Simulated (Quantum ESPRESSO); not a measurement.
# Energy-loss spectra of ZnSe (Stilleite) at finite momentum

What would EELS show for ZnSe (Stilleite) at finite q?

Program: Quantum ESPRESSO 7.5. Level of theory: DFT, PBE, plane waves with norm-conserving potentials (PseudoDojo), scalar-relativistic, Liouville-Lanczos linear response at finite momentum transfer. Results are calculated unless marked as measured.

Report form: the programs' logs are mostly left out.

## Step 1: The starting structure

The structure is cubic, space group F-43m (No. 216). Conventional cell: a = 5.668 Å, b = 5.668 Å, c = 5.668 Å, α = 90.00°, β = 90.00°, γ = 90.00°. Se has 4 Zn at 2.45 Å nearest. Zn has 4 Se at 2.45 Å nearest. Farther neighbours and most contacts between anions are not listed.

## Step 2: Ground state

The self-consistent density comes first; it also tells whether there is a gap, which decides the occupations and the need for a Drude term.

This step: DFT, PBE, plane waves with norm-conserving potentials (PseudoDojo), scalar-relativistic, ground state (Quantum ESPRESSO 7.5).

Input file scf.in:

```
&control
  calculation = 'scf'
  prefix = 'x'
  outdir = './tmp'
  pseudo_dir = './'
  verbosity = 'high'
/
&system
  ibrav = 0
  nat = 2
  ntyp = 2
  ecutwfc = 90
  occupations = 'smearing'
  smearing = 'fd'
  degauss = 0.003675
  nbnd = 22
/
&electrons
  conv_thr = 1e-09
  electron_maxstep = 100
/
ATOMIC_SPECIES
  Se 1.0 Se.upf
  Zn 1.0 Zn.upf
CELL_PARAMETERS angstrom
  0.000000000000 2.833800000000 2.833800000000
  2.833800000000 0.000000000000 2.833800000000
  2.833800000000 2.833800000000 0.000000000000
ATOMIC_POSITIONS crystal
  Se 0.750000000000 0.750000000000 0.750000000000
  Zn 0.000000000000 0.000000000000 0.000000000000
K_POINTS automatic
  7 7 7 0 0 0
```

Command:

```bash
$ mpirun -n 4 pw.x -nk 4 -in scf.in
```

It took 6.8 s on 4 MPI ranks of Arm Neoverse V2, shared host; peak memory 0.08 GiB.

Numbers from this step:

```
total energy           : -660.7 Ry
gap on the k-mesh      : 1.289 eV
direct gap on the mesh : 1.289 eV
```

There is a gap, 1.29 eV on this mesh (points off the mesh can give less).

## Step 3: Ground state with the final occupations

The ground state once more, with the occupations that the first run showed to fit.

scf.in: that of step 2 with these lines changed.

```diff
@@ -12,6 +12,3 @@
   ecutwfc = 90
-  occupations = 'smearing'
-  smearing = 'fd'
-  degauss = 0.003675
-  nbnd = 22
+  occupations = 'fixed'
 /
```

Command:

```bash
$ mpirun -n 4 pw.x -nk 4 -in scf.in
```

The job ended after 6.6 s (4 MPI ranks; peak memory 0.08 GiB; 26 s of CPU time).

## Step 4: Loss function, TDDFT

At finite momentum transfer the loss function −Im 1/ε shows plasmons and single-particle transitions.

This step: DFT, PBE, plane waves with norm-conserving potentials (PseudoDojo), scalar-relativistic, Liouville-Lanczos linear response at finite momentum transfer (Quantum ESPRESSO 7.5).

Input file eels.in:

```
&lr_input
  prefix = 'x'
  outdir = './tmp'
  restart = .false.
/
&lr_control
  calculator = 'lanczos'
  itermax = 300
  q1 = 0.19135
  q2 = 0.0
  q3 = 0.0
  approximation = 'TDDFT'
  pseudo_hermitian = .true.
/
```

Input file spectrum.in:

```
&lr_input
  prefix = 'x'
  outdir = './tmp'
  eels = .true.
  itermax0 = 300
  itermax = 20000
  extrapolation = 'osc'
  epsil = 0.02205
  units = 1
  start = 0.0
  end = 40
  increment = 0.08
/
```

Command:

```bash
$ mpirun -n 4 turbo_eels.x -nk 4 -in eels.in
$ turbo_spectrum.x -in spectrum.in
```

The job ended after 8.4 min (4 MPI ranks; peak memory 0.45 GiB; 33 min of CPU time).

Numbers from this step:

```
f-sum rule violated by                                    : 78.69 %
centre of weight of the strongest loss peak in the window : 17.21 eV
```

|q| = 0.30 Å⁻¹. The momentum lies along (1.00, 0.00, 0.00); sum at mesh points, not converged in k. The loss function −Im 1/ε(q,E), q = 0.30 Å⁻¹ by energy loss; read off at these points:

```csv
energy loss (eV),"loss function −Im 1/ε(q,E), q = 0.30 Å⁻¹"
0.0,0
1.0,0.00194
2.0,0.00404
3.0,0.00649
4.0,0.00963
5.0,0.0142
6.0,0.0221
7.0,0.0453
8.0,0.180
9.0,0.300
10.0,0.404
11.0,0.517
12.0,0.657
13.0,0.840
14.0,1.08
15.0,1.37
16.0,1.67
17.0,1.83
17.2,1.84
18.0,1.76
19.0,1.50
20.0,1.19
21.0,0.929
22.0,0.727
23.0,0.579
24.0,0.471
25.0,0.392
26.0,0.332
27.0,0.285
28.0,0.249
29.0,0.220
30.0,0.197
31.0,0.179
32.0,0.165
33.0,0.154
34.0,0.146
35.0,0.141
36.0,0.137
37.0,0.135
38.0,0.133
39.0,0.132
40.0,0.131
```

The loss function −Im 1/ε(q,E), q = 0.30 Å⁻¹ has its highest peak at 17.2 eV.

## Step 5: Loss function, RPA

eels.in: that of step 4 with these lines changed.

```diff
@@ -11,3 +11,3 @@
   q3 = 0.0
-  approximation = 'TDDFT'
+  approximation = 'RPA_with_CLFE'
   pseudo_hermitian = .true.
```

spectrum.in is that of step 4.

Elapsed: 8.2 min, on 4 MPI ranks; peak memory 0.44 GiB.

Read-outs, printed or worked out from the files:

- f-sum rule violated by: 78.83 %
- centre of weight of the strongest loss peak in the window: 17.19 eV

|q| = 0.30 Å⁻¹. The momentum lies along (1.00, 0.00, 0.00); sum at mesh points, not converged in k. Table of loss function −Im 1/ε(q,E), q = 0.30 Å⁻¹ by energy loss; read off at these points:

```csv
energy loss (eV),"loss function −Im 1/ε(q,E), q = 0.30 Å⁻¹"
0.0,0
1.0,0.00191
2.0,0.00397
3.0,0.00639
4.0,0.00950
5.0,0.0140
6.0,0.0219
7.0,0.0449
8.0,0.183
9.0,0.306
10.0,0.407
11.0,0.516
12.0,0.650
13.0,0.824
14.0,1.05
15.0,1.32
16.0,1.59
17.0,1.73
17.2,1.74
18.0,1.66
19.0,1.43
20.0,1.15
21.0,0.906
22.0,0.721
23.0,0.584
24.0,0.485
25.0,0.410
26.0,0.353
27.0,0.308
28.0,0.271
29.0,0.241
30.0,0.216
31.0,0.195
32.0,0.178
33.0,0.166
34.0,0.156
35.0,0.148
36.0,0.143
37.0,0.139
38.0,0.136
39.0,0.134
40.0,0.132
```

The centre of weight of the strongest loss peak stays at 17.2 eV, at about the same cost.

## Step 6: Results

- centre of weight of the strongest loss peak in the window (loss function, TDDFT, q = 0.30 per Å): 17.2 eV
- centre of weight of the strongest loss peak in the window (loss function, RPA, q = 0.30 per Å): 17.2 eV

What this shows: The centre of weight of the loss peak changes by under 1 % in “loss function, RPA”. At q = 0.30 Å⁻¹ the loss function has distinct maxima near 17.2 eV. Heights and fine structure depend on the k-mesh and the broadening typed, and on the length of the Lanczos chain. The window ends at 40 eV, and stronger loss can lie above it. Excitons are missing, and the PBE gap shifts the onset of loss.

[Machine, clock, banner and «Message from routine» lines are left out of the logs.]

[Logs are printed without paths, hosts, clocks, repeated set-up lines and the standing remarks that a program may print on its own settings, such as how far it seeks lower states.]

[Hosts, paths, dates, database ids (printed as entryN), source tags and the programs' standing remarks are cut or masked in the printed files.]
